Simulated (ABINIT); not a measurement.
# A GW chain in ABINIT: In2S3 (R-3c), part 2 of 3

Aim: the G0W0 gap of In2S3 (R-3c) on PBEsol, step by step.

ABINIT 10.8.3; PBEsol and many-body steps on it, plane waves. Known limits of the many-body steps: not at the basis limit; mesh may overstate the screening; no spin-orbit coupling; coarse k mesh.

So far. Step 2 (Ground state): The gap is indirect, with the least direct gap 0.22 eV higher.

## (3) Bands along the symmetry lines

Level of this step: DFT, PBEsol, plane waves, norm-conserving pseudopotentials (ABINIT).

The cheap functional maps the bands first; the places of the edges decide which points the dearer methods must see.

run.abi

```
acell 3*1.0 Angstrom
rprim 
  3.280500000020 1.893997558088 5.856666666700
  -3.280500000020 1.893997558088 5.856666666700
  0.000000000000 -3.787995116177 5.856666666700
ntypat 2
znucl 49 16
natom 10
typat 1 1 1 1 2 2 2 2 2 2
xred 
  0.355000000000 0.355000000000 0.355000000000
  0.145000000000 0.145000000000 0.145000000000
  0.645000000000 0.645000000000 0.645000000000
  0.855000000000 0.855000000000 0.855000000000
  0.560000000000 0.940000000000 0.250000000000
  0.250000000000 0.560000000000 0.940000000000
  0.940000000000 0.250000000000 0.560000000000
  0.440000000000 0.060000000000 0.750000000000
  0.750000000000 0.440000000000 0.060000000000
  0.060000000000 0.750000000000 0.440000000000
pp_dirpath "pseudos"
pseudos "In.upf, S.upf"
ecut 33
iscf -2
irdden 1
kptopt 0
nkpt 24
kpt 
  0.00000000 0.00000000 0.00000000
  0.16666667 0.16666667 0.16666667
  0.33333333 0.33333333 0.33333333
  0.50000000 0.50000000 0.50000000
  0.58787062 0.41212938 0.50000000
  0.67574124 0.32425876 0.50000000
  0.76361186 0.23638814 0.50000000
  0.50000000 -0.23638814 0.23638814
  0.50000000 -0.15759209 0.15759209
  0.50000000 -0.07879605 0.07879605
  0.50000000 0.00000000 0.00000000
  0.33333333 0.00000000 0.00000000
  0.16666667 0.00000000 0.00000000
  0.00000000 0.00000000 0.00000000
  0.12273136 -0.12273136 0.00000000
  0.24546271 -0.24546271 0.00000000
  0.36819407 -0.36819407 0.00000000
  0.63180593 0.00000000 0.36819407
  0.58787062 0.00000000 0.41212938
  0.54393531 0.00000000 0.45606469
  0.50000000 0.00000000 0.50000000
  0.33333333 0.00000000 0.33333333
  0.16666667 0.00000000 0.16666667
  0.00000000 0.00000000 0.00000000
istwfk *1
nband 74
nbdbuf 9
tolwfr 1e-07
nstep 50
prtwf 0
prtvol 0
indata_prefix "in"
outdata_prefix "out"
tmpdata_prefix "tmp"
```

Started as:

```bash
> OMP_NUM_THREADS=1 mpirun -n 4 abinit run.abi > log
```

Numbers of over 12 decimals in the logs are rounded to 6 here.

The program printed:

```text
.Version 10.8.3 of ABINIT. v10.8.2 released Aug 2026.

 Symmetries : space group R-3 c (#167); Bravais hR (rhombohedral)
[... echo of the input left out ...]
== DATASET  1 ==================================================================
-   mpi_nproc: 4, omp_nthreads: 1 (-1 if OMP is not activated)

--- !DatasetInfo
iteration_state: {dtset: 1, }
dimensions: {natom: 10, nkpt: 24, mband: 74, nsppol: 1, nspinor: 1, nspden: 1, mpw: 13378, }
cutoff_energies: {ecut:  33.0, pawecutdg:  -1.0, }
electrons: {nelect:   1.20000000E+02, charge:   0.00000000E+00, occopt:   1.00000000E+00, tsmear:   1.00000000E-02, }

 Real(R)+Recip(G) space primitive vectors, cartesian coordinates (Bohr,Bohr^-1):
 R(1)=  6.1992466  3.5791367 11.0674960  G(1)=  0.0806550  0.0465662  0.0301182
 R(2)= -6.1992466  3.5791367 11.0674960  G(2)= -0.0806550  0.0465662  0.0301182
 R(3)=  0.0000000 -7.1582733 11.0674960  G(3)=  0.0000000 -0.0931323  0.0301182
 Unit cell volume ucvol=  1.4733903E+03 bohr^3
 Angles (23,13,12)=  5.61112126E+01  5.61112126E+01  5.61112126E+01 degrees

 getcut: wavevector=  0.0000  0.0000  0.0000  ngfft=  72  72  72
         ecut(hartree)=     33.000   => boxcut(ratio)=   2.11239

--- Pseudopotential description ------------------------------------------------
- In Generated using ONCVPSP code by D. R. Hamann
- 49.00000  21.00000  180301                  znucl, zion, pspdat
12 -116133 2 -1 1940                          pspcod,pspxc,lmax,lloc,mmax
     nproj     2     2     2
  pspatm : epsatm=   33.81349078
         --- l  ekb(1:nproj) -->
             0    8.412439   -0.554044
             1    2.468690   -1.179092
             2   -3.342873   -0.954507
 pspatm: atomic psp has been read  and splines computed

- S Generated using ONCVPSP code by D. R. Hamann
- 16.00000   6.00000  180301                  znucl, zion, pspdat
12 -116133 2 -1 1146                          pspcod,pspxc,lmax,lloc,mmax
     nproj     2     2     2
  pspatm : epsatm=    8.71840686
         --- l  ekb(1:nproj) -->
[...]
pspatm: atomic psp has been read  and splines computed

--------------------------------------------------------------------------------

================================================================================
 prteigrs : about to open file out_EIG
 Non-SCF case, kpt    1 (  0.00000  0.00000  0.00000), residuals and eigenvalues=
  6.45E-08  5.35E-08  5.37E-08  5.70E-08  5.59E-08  6.76E-08  6.23E-08  7.02E-08
  4.40E-08  6.18E-08  3.93E-08  7.09E-08  1.55E-08  5.09E-08  1.51E-08  4.15E-08
  3.09E-08  5.66E-08  3.93E-08  6.97E-08  5.04E-08  8.23E-08  6.52E-08  8.29E-08
[...]
1.84E-04  1.05E-03
 -4.0324E+00 -4.0323E+00 -4.0323E+00 -4.0323E+00 -2.5082E+00 -2.5082E+00
 -2.5082E+00 -2.5082E+00 -2.5078E+00 -2.5078E+00 -2.5078E+00 -2.5078E+00
 -2.5077E+00 -2.5077E+00 -2.5077E+00 -2.5077E+00 -3.4647E-01 -3.4647E-01
[...]
3.6922E-01  3.6922E-01  3.7606E-01  4.0986E-01  4.4844E-01  4.5238E-01
[...]
--- !ResultsGS
iteration_state: {dtset: 1, }
comment   : Summary of ground state results
lattice_vectors:
- [  6.1992466,   3.5791367,  11.0674960, ]
- [ -6.1992466,   3.5791367,  11.0674960, ]
- [  0.0000000,  -7.1582733,  11.0674960, ]
lattice_lengths: [  13.18068,   13.18068,   13.18068, ]
lattice_angles: [ 56.111,  56.111,  56.111, ] # degrees, (23, 13, 12)
lattice_volume:   1.4733903E+03
convergence: {deltae:  0.000E+00, res2:  0.000E+00, residm:  9.987E-08, diffor:  0.000E+00, }
etotal    :  -8.63433535E+02
entropy   :   0.00000000E+00
fermie    :   1.74541601E-01
cartesian_stress_tensor: null
pressure_GPa: null
xred      :
- [  3.5500E-01,   3.5500E-01,   3.5500E-01, In]
- [  1.4500E-01,   1.4500E-01,   1.4500E-01, In]
- [  6.4500E-01,   6.4500E-01,   6.4500E-01, In]
- [  8.5500E-01,   8.5500E-01,   8.5500E-01, In]
- [  5.6000E-01,   9.4000E-01,   2.5000E-01,  S]
- [  2.5000E-01,   5.6000E-01,   9.4000E-01,  S]
- [  9.4000E-01,   2.5000E-01,   5.6000E-01,  S]
- [  4.4000E-01,   6.0000E-02,   7.5000E-01,  S]
- [  7.5000E-01,   4.4000E-01,   6.0000E-02,  S]
- [  6.0000E-02,   7.5000E-01,   4.4000E-01,  S]
cartesian_forces: null
force_length_stats: {min: null, max: null, mean: null, }

 Integrated electronic density in atomic spheres:
 ------------------------------------------------
 Atom  Sphere_radius  Integrated_density
[...]
================================================================================

 ----iterations are completed or convergence reached----

 Mean square residual over all n,k,spin=   53.182E-09; max=  99.868E-09
 reduced coordinates (array xred) for   10 atoms
[...]
0.750000000000      0.440000000000      0.060000000000
       0.060000000000      0.750000000000      0.440000000000

 cartesian coordinates (angstrom) at end:
    1      0.000000    -3.6e-13     6.237350
    2     -0.000000    -1.5e-13     2.547650
    3      0.000000    -6.5e-13    11.332650
[...]
9      1.016955     2.026577     7.320833
   10     -2.263545    -0.132580     7.320833
 length scales=  1.889726125908  1.889726125908  1.889726125908 bohr
              =  1.000000000000  1.000000000000  1.000000000000 angstroms
 prteigrs : about to open file out_EIG
 Eigenvalues (hartree) for nkpt=  24  k points:
 kpt#   1, nband= 74, wtk=  1.00000, kpt=  0.0000  0.0000  0.0000 (reduced coord)
[...]
kpt#   2, nband= 74, wtk=  1.00000, kpt=  0.1667  0.1667  0.1667 (reduced coord)
[...]
kpt#   3, nband= 74, wtk=  1.00000, kpt=  0.3333  0.3333  0.3333 (reduced coord)
[...]
kpt#  23, nband= 74, wtk=  1.00000, kpt=  0.1667  0.0000  0.1667 (reduced coord)
[...]
0.46274    0.47033
 kpt#  24, nband= 74, wtk=  1.00000, kpt=  0.0000  0.0000  0.0000 (reduced coord)
[...]
0.16239    0.16292    0.16660    0.16660    0.19223    0.25720    0.28985    0.35348
   0.35348    0.36680    0.36922    0.36922    0.37606    0.40986    0.44844    0.45238
   0.47180    0.47234

== END DATASET(S) ==============================================================
================================================================================

 -outvars: echo values of variables after computation  --------
            nband          74
             nkpt          24
          spgroup         167
 [... the other variables as echoed above ...]

 Calculation completed.
```

Elapsed: 2.4 min, on 4 MPI ranks of Arm Neoverse V2, shared host; peak memory 0.78 GiB.

This step gave:

```
gap                        : 0.4675 eV
k of the valence top       : 0.1227, -0.1227, 0
k of the conduction bottom : 0, 0, 0
least direct gap           : 0.6974 eV
```

The gap is 0.467 eV, −0.014 eV from the run before at this level.

Electronic bands along the path, in eV, zero at the top of the highest filled band:

```csv
point,band 57,band 58,band 59,band 60,band 61,band 62,band 63,band 64
Γ,-0.34,-0.33,-0.23,-0.23,0.47,2.24,3.12,4.86
T,-0.33,-0.33,-0.33,-0.33,2.03,2.03,3.50,3.50
H2,-0.60,-0.60,-0.36,-0.36,2.42,2.42,3.08,3.08
jump to H0,-0.60,-0.60,-0.36,-0.36,2.42,2.42,3.08,3.08
L,-0.96,-0.96,-0.15,-0.15,2.25,2.25,3.14,3.14
Γ,-0.34,-0.33,-0.23,-0.23,0.47,2.24,3.12,4.86
S0,-0.62,-0.51,-0.48,-0.20,2.28,2.51,2.74,3.11
jump to S2,-0.62,-0.51,-0.48,-0.20,2.28,2.51,2.74,3.11
F,-0.92,-0.64,-0.21,-0.17,2.58,2.88,2.90,3.42
Γ,-0.34,-0.33,-0.23,-0.23,0.47,2.24,3.12,4.86
```

## (4) Empty states on the mesh, 2×2×2 mesh, 557 bands

The sums over transitions need many empty states on a uniform mesh; this step solves for them.

run.abi

```
acell 3*1.0 Angstrom
rprim 
  3.280500000020 1.893997558088 5.856666666700
  -3.280500000020 1.893997558088 5.856666666700
  0.000000000000 -3.787995116177 5.856666666700
ntypat 2
znucl 49 16
natom 10
typat 1 1 1 1 2 2 2 2 2 2
xred 
  0.355000000000 0.355000000000 0.355000000000
  0.145000000000 0.145000000000 0.145000000000
  0.645000000000 0.645000000000 0.645000000000
  0.855000000000 0.855000000000 0.855000000000
  0.560000000000 0.940000000000 0.250000000000
  0.250000000000 0.560000000000 0.940000000000
  0.940000000000 0.250000000000 0.560000000000
  0.440000000000 0.060000000000 0.750000000000
  0.750000000000 0.440000000000 0.060000000000
  0.060000000000 0.750000000000 0.440000000000
pp_dirpath "pseudos"
pseudos "In.upf, S.upf"
ecut 33
ngkpt 2 2 2
nshiftk 1
shiftk 0 0 0
kptopt 1
chksymbreak 0
iscf -2
irdden 1
istwfk *1
nband 557
nbdbuf 50
tolwfr 1e-09
nstep 60
prtvol 0
indata_prefix "in"
outdata_prefix "out"
tmpdata_prefix "tmp"
```

The program printed:

```text
.Version 10.8.3 of ABINIT. v10.8.2 released Aug 2026.

 Symmetries : space group R-3 c (#167); Bravais hR (rhombohedral)
[... echo of the input left out ...]
== DATASET  1 ==================================================================
-   mpi_nproc: 4, omp_nthreads: 1 (-1 if OMP is not activated)

--- !DatasetInfo
iteration_state: {dtset: 1, }
dimensions: {natom: 10, nkpt: 4, mband: 557, nsppol: 1, nspinor: 1, nspden: 1, mpw: 13350, }
cutoff_energies: {ecut:  33.0, pawecutdg:  -1.0, }
electrons: {nelect:   1.20000000E+02, charge:   0.00000000E+00, occopt:   1.00000000E+00, tsmear:   1.00000000E-02, }

 Real(R)+Recip(G) space primitive vectors, cartesian coordinates (Bohr,Bohr^-1):
 R(1)=  6.1992466  3.5791367 11.0674960  G(1)=  0.0806550  0.0465662  0.0301182
 R(2)= -6.1992466  3.5791367 11.0674960  G(2)= -0.0806550  0.0465662  0.0301182
 R(3)=  0.0000000 -7.1582733 11.0674960  G(3)=  0.0000000 -0.0931323  0.0301182
 Unit cell volume ucvol=  1.4733903E+03 bohr^3
 Angles (23,13,12)=  5.61112126E+01  5.61112126E+01  5.61112126E+01 degrees

 getcut: wavevector=  0.0000  0.0000  0.0000  ngfft=  72  72  72
         ecut(hartree)=     33.000   => boxcut(ratio)=   2.11239

--- Pseudopotential description ------------------------------------------------
- In Generated using ONCVPSP code by D. R. Hamann
- 49.00000  21.00000  180301                  znucl, zion, pspdat
12 -116133 2 -1 1940                          pspcod,pspxc,lmax,lloc,mmax
     nproj     2     2     2
  pspatm : epsatm=   33.81349078
         --- l  ekb(1:nproj) -->
             0    8.412439   -0.554044
             1    2.468690   -1.179092
             2   -3.342873   -0.954507
 pspatm: atomic psp has been read  and splines computed

- S Generated using ONCVPSP code by D. R. Hamann
- 16.00000   6.00000  180301                  znucl, zion, pspdat
12 -116133 2 -1 1146                          pspcod,pspxc,lmax,lloc,mmax
     nproj     2     2     2
  pspatm : epsatm=    8.71840686
         --- l  ekb(1:nproj) -->
[...]
pspatm: atomic psp has been read  and splines computed

--------------------------------------------------------------------------------

================================================================================
 prteigrs : about to open file out_EIG
 Non-SCF case, kpt    1 (  0.00000  0.00000  0.00000), residuals and eigenvalues=
  3.50E-10  4.21E-10  3.70E-10  3.71E-10  3.00E-10  3.44E-10  3.20E-10  3.12E-10
  3.69E-10  3.98E-10  3.51E-10  3.50E-10  3.33E-10  3.73E-10  3.42E-10  4.15E-10
  5.97E-11  4.35E-11  4.14E-11  8.84E-10  3.93E-11  7.82E-10  7.27E-11  7.11E-10
[...]
1.43E-03  4.40E-04  3.13E-04  7.37E-04  1.19E-03
 -4.0324E+00 -4.0323E+00 -4.0323E+00 -4.0323E+00 -2.5082E+00 -2.5082E+00
 -2.5082E+00 -2.5082E+00 -2.5078E+00 -2.5078E+00 -2.5078E+00 -2.5078E+00
 -2.5077E+00 -2.5077E+00 -2.5077E+00 -2.5077E+00 -3.4647E-01 -3.4647E-01
[...]
3.4544E+00  3.4544E+00  3.4582E+00  3.4620E+00  3.4645E+00  3.4755E+00
  3.4868E+00  3.4870E+00  3.4906E+00  3.4910E+00  3.4994E+00  3.5040E+00
  3.5056E+00  3.5125E+00  3.5280E+00  3.5317E+00  3.5475E+00
 prteigrs : prtvol=0 or 1, do not print more k-points.

--- !ResultsGS
iteration_state: {dtset: 1, }
comment   : Summary of ground state results
lattice_vectors:
- [  6.1992466,   3.5791367,  11.0674960, ]
- [ -6.1992466,   3.5791367,  11.0674960, ]
- [  0.0000000,  -7.1582733,  11.0674960, ]
lattice_lengths: [  13.18068,   13.18068,   13.18068, ]
lattice_angles: [ 56.111,  56.111,  56.111, ] # degrees, (23, 13, 12)
lattice_volume:   1.4733903E+03
convergence: {deltae:  0.000E+00, res2:  0.000E+00, residm:  9.953E-10, diffor:  0.000E+00, }
etotal    :  -8.63433535E+02
entropy   :   0.00000000E+00
fermie    :   1.74541601E-01
cartesian_stress_tensor: null
pressure_GPa: null
xred      :
- [  3.5500E-01,   3.5500E-01,   3.5500E-01, In]
- [  1.4500E-01,   1.4500E-01,   1.4500E-01, In]
- [  6.4500E-01,   6.4500E-01,   6.4500E-01, In]
- [  8.5500E-01,   8.5500E-01,   8.5500E-01, In]
- [  5.6000E-01,   9.4000E-01,   2.5000E-01,  S]
- [  2.5000E-01,   5.6000E-01,   9.4000E-01,  S]
- [  9.4000E-01,   2.5000E-01,   5.6000E-01,  S]
- [  4.4000E-01,   6.0000E-02,   7.5000E-01,  S]
- [  7.5000E-01,   4.4000E-01,   6.0000E-02,  S]
- [  6.0000E-02,   7.5000E-01,   4.4000E-01,  S]
cartesian_forces: null
force_length_stats: {min: null, max: null, mean: null, }

 Integrated electronic density in atomic spheres:
 ------------------------------------------------
 Atom  Sphere_radius  Integrated_density
[...]
================================================================================

 ----iterations are completed or convergence reached----

 Mean square residual over all n,k,spin=   43.159E-11; max=  99.534E-11
 reduced coordinates (array xred) for   10 atoms
[...]
0.750000000000      0.440000000000      0.060000000000
       0.060000000000      0.750000000000      0.440000000000

 cartesian coordinates (angstrom) at end:
    1      0.000000    -3.6e-13     6.237350
    2     -0.000000    -1.5e-13     2.547650
    3      0.000000    -6.5e-13    11.332650
[...]
9      1.016955     2.026577     7.320833
   10     -2.263545    -0.132580     7.320833
 length scales=  1.889726125908  1.889726125908  1.889726125908 bohr
              =  1.000000000000  1.000000000000  1.000000000000 angstroms
 prteigrs : about to open file out_EIG
 Eigenvalues (hartree) for nkpt=   4  k points:
 kpt#   1, nband=557, wtk=  0.12500, kpt=  0.0000  0.0000  0.0000 (reduced coord)
[...]
3.43783    3.44434    3.44576    3.44577    3.45441    3.45443    3.45815    3.46201
   3.46448    3.47547    3.48679    3.48704    3.49060    3.49104    3.49938    3.50396
   3.50562    3.51249    3.52800    3.53166    3.54746
 prteigrs : prtvol=0 or 1, do not print more k-points.

== END DATASET(S) ==============================================================
================================================================================

 -outvars: echo values of variables after computation  --------
            nband         557
             nkpt           4
          spgroup         167
 [... the other variables as echoed above ...]

 Calculation completed.
```

Run time: 9.4 min. Hardware: 4 MPI ranks; peak memory 1.1 GiB; 37 min of CPU time.

Numbers from this step:

| Quantity | Value |
| --- | --- |
| gap | 0.6218 eV |
| k of the valence top | 0.5, 0, 0 |
| k of the conduction bottom | 0, 0, 0 |
| least direct gap | 0.6974 eV |
| k points computed | 4 |
| lowest point of the top converged band, above the valence top | 84.4361 eV |

On this mesh the gap is 0.622 eV. The earlier step found 0.481 eV, so this mesh misses an edge.

## (5) Screening, 2×2×2 mesh, 507 bands, screening to 149.7 eV

The RPA dielectric matrix is built and inverted for each q.

This step: RPA screening on PBEsol, plane waves, norm-conserving pseudopotentials.

Edit run.abi of step 4 so:

```diff
@@ -28,10 +28,11 @@
 chksymbreak 0
-iscf -2
-irdden 1
 istwfk *1
-nband 557
-nbdbuf 50
-tolwfr 1e-09
-nstep 60
-prtvol 0
+occopt 1
+irdwfk 1
+optdriver 3
+nband 507
+ecuteps 5.5
+inclvkb 2
+awtr 1
+symchi 1
 indata_prefix "in"
```

The program printed:

```text
.Version 10.8.3 of ABINIT. v10.8.2 released Aug 2026.

 Symmetries : space group R-3 c (#167); Bravais hR (rhombohedral)
[... echo of the input left out ...]
== DATASET  1 ==================================================================
-   mpi_nproc: 4, omp_nthreads: 1 (-1 if OMP is not activated)

--- !DatasetInfo
iteration_state: {dtset: 1, }
dimensions: {natom: 10, nkpt: 4, mband: 507, nsppol: 1, nspinor: 1, nspden: 1, mpw: 13350, }
cutoff_energies: {ecut:  33.0, pawecutdg:  -1.0, }
electrons: {nelect:   1.20000000E+02, charge:   0.00000000E+00, occopt:   1.00000000E+00, tsmear:   1.00000000E-02, }

 SCREENING: Calculation of the susceptibility and dielectric matrices

 Based on a program developped by R.W. Godby, V. Olevano, G. Onida, and L. Reining.
 Incorporated in ABINIT by V. Olevano, G.-M. Rignanese, and M. Torrent.
.Using double precision arithmetic ; gwpc =  8

[... cell and pseudopotentials left out ...]
--------------------------------------------------------------------------------

 ==== K-mesh for the wavefunctions ====
 Number of points in the irreducible wedge :     4
[... list of points left out ...]
 Together with 12 symmetry operations and time-reversal symmetry
 yields     8 points in the full Brillouin Zone.

 ==== Q-mesh for the screening function ====
 Number of points in the irreducible wedge :     4
[... list of points left out ...]
 Together with 12 symmetry operations and time-reversal symmetry
 yields     8 points in the full Brillouin Zone.

 setmesh: FFT mesh size selected  =    48x   48x   48
          total number of points  =       110592

 vcoul_init : cutoff-mode = AUXILIARY_FUNCTION
 q-points for optical limit:   1
     1)      0.000010    0.000020    0.000030

- screening: taking advantage of time-reversal symmetry
- Maximum band index for partially occupied states nbvw = 60
- Remaining bands to be divided among processors   nbcw = 447
- Number of bands treated by each node ~111

 Number of electrons calculated from density =  120.0000; Expected =  120.0000
 average of density, n =  0.081445
 r_s =    1.4311
 omega_plasma =   27.5288 [eV]

 calculating chi0 at frequencies [eV] :
  1    0.000000E+00    0.000000E+00
  2    0.000000E+00    2.752880E+01

--------------------------------------------------------------------------------
  q-point number  1        q = ( 0.000000, 0.000000, 0.000000) [r.l.u.]
--------------------------------------------------------------------------------
[... chi0 elements left out ...]
 For q-point:  0.000010 0.000020 0.000030
  dielectric constant =  41.5097
  dielectric constant without local fields =  43.6167

  Average fulfillment of the sum rule on Im[epsilon] for q-point    1 :     69.61  [%]
[... wings left out ...]
  q-point number  2        q = ( 0.500000, 0.000000, 0.000000) [r.l.u.]
--------------------------------------------------------------------------------
[... chi0 elements left out ...]
  Average fulfillment of the sum rule on Im[epsilon] for q-point    2 :     72.67  [%]

 [... 2 further q-points ...]
```

The job ended after 14 min (4 MPI ranks; peak memory 6.1 GiB).

Numbers from this step:

| Quantity | Value |
| --- | --- |
| ε∞ with local fields, on this mesh, along the program's q direction | 41.51 |
| the same without local fields | 43.62 |
| plasma frequency | 27.53 eV |
| plane waves in the screening matrix | 917 |

Local fields lower ε∞ by 5 %. On a Γ-centred mesh this coarse the value itself is usually too large, while a short band sum pulls it down.

(Continued in part 3 of 3.)

[Paths, hosts, dates, memory and timing lines, banners, echoed tables and standing remarks are left out of the program output.]

[Logs are printed without paths, hosts, clocks, repeated set-up lines and the standing remarks that a program may print on its own settings, such as how far it seeks lower states.]

[Runs of the session that timed out or met a known fault of the program may be left out.]

[Hosts, paths, dates, database ids (printed as entryN), source tags and the programs' standing remarks are cut or masked in the printed files.]

[G0W0 gaps are taken among the corrected bands and points alone; a level outside them can change the order at an edge.]

[Where the unnamed code stands beside ABINIT at settings called matched, ABINIT's density can come from a denser mesh and the files from another edition; pairs whose starting gaps differed by over 0.03 eV were left out, so agreement reads better than it is.]
